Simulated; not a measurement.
# Inequivalent k-points of a Γ-centred 6×6×8 mesh for rutile TiO₂

## Problem

A plane-wave calculation of a crystal solves one eigenvalue problem for each k-point of a mesh, and symmetry makes many of these problems copies of one another. Whoever plans such a run for rutile TiO₂ (space group P4₂/mnm, 6 atoms in the cell) needs the number of distinct ones, because the cost of a ground-state run is close to proportional to it.

The mesh is centred on Γ, with points

$$\mathbf k=\frac{m_1}{n_1}\mathbf b_1+\frac{m_2}{n_2}\mathbf b_2+\frac{m_3}{n_3}\mathbf b_3,\qquad m_i=0,1,\dots,n_i-1,$$

where $\mathbf b_3$ lies along the tetragonal axis $c$. The crystal is non-magnetic.

| quantity | symbol | value | unit | origin |
| --- | --- | --- | --- | --- |
| divisions along reciprocal vector 1 | $n_1$ | 6 | – | setting of the run |
| divisions along reciprocal vector 2 | $n_2$ | 6 | – | setting of the run |
| divisions along reciprocal vector 3 | $n_3$ | 8 | – | setting of the run |
| order of the point group | $∣P∣$ | 16 | – | from the space group |
| order of the group acting on k (point group with k → −k added) | $∣G∣$ | 16 | – | from the space group |
| mesh points with k ≡ −k | $F(I)$ | 8 | – | 2 for each even division and 1 for each odd one, multiplied |

(a) Which group relates k-points of equal energy, and what lower bound does its order set on the number of inequivalent points?

(b) Express the exact number through the mesh points that each operation leaves in place.

(c) Evaluate it for this mesh.

(d) What share of the ideal saving is reached, and how many points would remain if time reversal were the only symmetry?

## Symmetry of the band energies

An operation of the space group commutes with the Hamiltonian and carries a Bloch state at $\mathbf k$ to one at $R\mathbf k$, where $R$ is its point part. A fractional translation leaves the wave vector of a state unchanged, so the screw axes and glide planes of rutile count like plain rotations and mirrors. Time reversal carries $\mathbf k$ to $-\mathbf k$. Hence

$$E_n(R\mathbf k)=E_n(\mathbf k),\qquad E_n(-\mathbf k)=E_n(\mathbf k).$$

The group $G$ that acts on $\mathbf k$ is therefore the point group $P$ with inversion added. Rutile already has an inversion centre, so time reversal adds nothing and $|G|=|P|=16$.

The mesh has

$$N=n_1n_2n_3=6\times6\times8=288$$

points. No point has more than $|G|$ distinct images, so the number of inequivalent points is at least

$$\frac{N}{|G|}=\frac{288}{16}=18.$$

This would be exact only if every point were in a general position.

## Counting orbits by fixed points

Points that differ by a reciprocal-lattice vector are the same point, written $\equiv$ below. The mesh is mapped onto itself by all of $G$, because it contains Γ and has $n_1=n_2$, as the fourfold axis requires.

Count the pairs $(R,\mathbf k)$ with $R\mathbf k\equiv\mathbf k$. Summed over operations, their number is $\sum_R F(R)$, where $F(R)$ is the number of mesh points that $R$ leaves in place. Summed over points, a point left in place by $s$ operations contributes $s$ pairs and belongs to a set of $|G|/s$ equivalent points, so each such set contributes $|G|$ in all. Equating the two counts gives Burnside's lemma:

$$N_{irr}=\frac{1}{|G|}\sum_R F(R).$$

## Fixed points of the tetragonal operations

A coordinate that changes sign is unchanged modulo a reciprocal vector if it is 0 or half a reciprocal vector: $m_1$ or $m_2$ equal to 0 or 3, $m_3$ equal to 0 or 4. The values 3 and 4 lie on zone faces. The conditions are then:

- **Mirrors normal to $a$ or $b$:** one in-plane coordinate has two allowed values and the others are free, $2\times6\times8=96$.
- **Mirror normal to $c$:** $m_3$ has two values, $6\times6\times2=72$.
- **Diagonal mirrors:** $m_1\equiv m_2$ or $m_1\equiv-m_2$, with $m_3$ free, $6\times8=48$.
- **Twofold rotation about $c$:** $m_1$ and $m_2$ have two values each, $2\times2\times8=32$.
- **Twofold rotations about $a$ or $b$:** one in-plane coordinate is free, $6\times2\times2=24$.
- **Twofold rotations about the in-plane diagonals:** $m_1\equiv\pm m_2$ and $m_3$ has two values, $6\times2=12$.
- **Fourfold rotations:** $m_1=m_2$, equal to 0 or 3, with $m_3$ free, $2\times8=16$.
- **Fourfold rotoinversions:** the same in-plane condition, and $m_3$ has two values, $2\times2=4$.
- **Inversion:** every coordinate has two values, $2\times2\times2=8$.

operations of G on this mesh, gathered by kind and by the number of mesh points that each leaves in place (from the rotation matrices in the basis of the cell: F counts the solutions of (Rᵀ − 1)k = integer vector on the mesh):

| kind of operation | number of operations | fixed points F of each | product |
| --- | --- | --- | --- |
| identity | 1 | 288 | 288 |
| mirror | 2 | 96 | 192 |
| mirror | 1 | 72 | 72 |
| mirror | 2 | 48 | 96 |
| twofold rotation | 1 | 32 | 32 |
| twofold rotation | 2 | 24 | 48 |
| fourfold rotation | 2 | 16 | 32 |
| twofold rotation | 2 | 12 | 24 |
| inversion | 1 | 8 | 8 |
| fourfold rotoinversion | 2 | 4 | 8 |

Adding the last column gives $\sum_R F(R)=800$, and

$$N_{irr}=\frac{800}{16}=50.$$

A direct listing confirms this. Each set of equivalent points has one member with $0\le m_2\le m_1\le3$ and $0\le m_3\le4$, which makes ten in-plane pairs on each of five layers.

The mirrors are the main reason why the rough division falls short. The four vertical ones contribute $192+96=288$ to the sum, as much as the identity.

## Saving, and the cost of lost symmetry

The saving against the full mesh, and its share of the ideal factor $|G|$, are

$$\frac{N}{N_{irr}}=\frac{288}{50}=5.76,\qquad \eta=\frac{5.76}{16}=0.36.$$

For a mesh with about $n$ divisions in each direction, $N$ grows as $n^3$ but the points on a mirror plane only as $n^2$. The mirror correction therefore fades as $1/n$, and the saving nears 16 only for dense meshes.

With time reversal alone, the group consists of the identity and $\mathbf k\to-\mathbf k$, so

$$N_{TR}=\frac{N+F(I)}{2}=\frac{288+8}{2}=148,$$

about three times the count for the perfect crystal. A displaced atom or a general strain can push the number up towards this value. It can rise further, up to $N$, only if magnetic order or a magnetic field removes time reversal and no other symmetry relates $\mathbf k$ to $-\mathbf k$.

## Comparison with the program's mesh

The reference is the number of points to which the unnamed program reduced this mesh in a density-functional run. The structure goes back to an entry of the Crystallography Open Database.

| quantity | by hand | reference | unit | hand value less reference |
| --- | --- | --- | --- | --- |
| irreducible k-points, against the number that the program reduced the mesh to | 50 | 50 (a) | – | 0 |
| rough estimate, against the same number | 18.0 | 50 (a) | – | −32.0 (−64 %) |

(a) Full calculation: unnamed code, DFT, r2SCAN, plane waves, PAW.

The exact count agrees, as it must, since the program recognised all 16 operations. Both numbers follow from symmetry and the mesh alone, so the agreement says nothing about the functional or about whether the mesh is fine enough. The rough division is low by 64 %.

## Use in planning a run

For a budget of computing time, an error of some ten per cent in the count is harmless. The rough division, low by nearly a factor of three, is not good enough for this mesh.

Sharing the points among processors leaves less room. Ten groups of processors finish 50 points in five rounds, while a single extra point would cost a sixth.

As a check of the input the count can bear no error at all. If a program reports more than 50 points for this cell and mesh, it has not used all of the symmetry, for instance because atomic coordinates were rounded too coarsely or because symmetry was switched off, and the input should be checked before the run starts.

Run time: 6.2 s on 1 × NVIDIA H100 80GB HBM3 (shared by up to 6 runs) with 2 threads of AMD EPYC 7R13 (Zen 3), shared host (SCF and bands, r2SCAN, TiO2, 6 atoms, k-mesh 6×6×8, cutoff 500 eV).
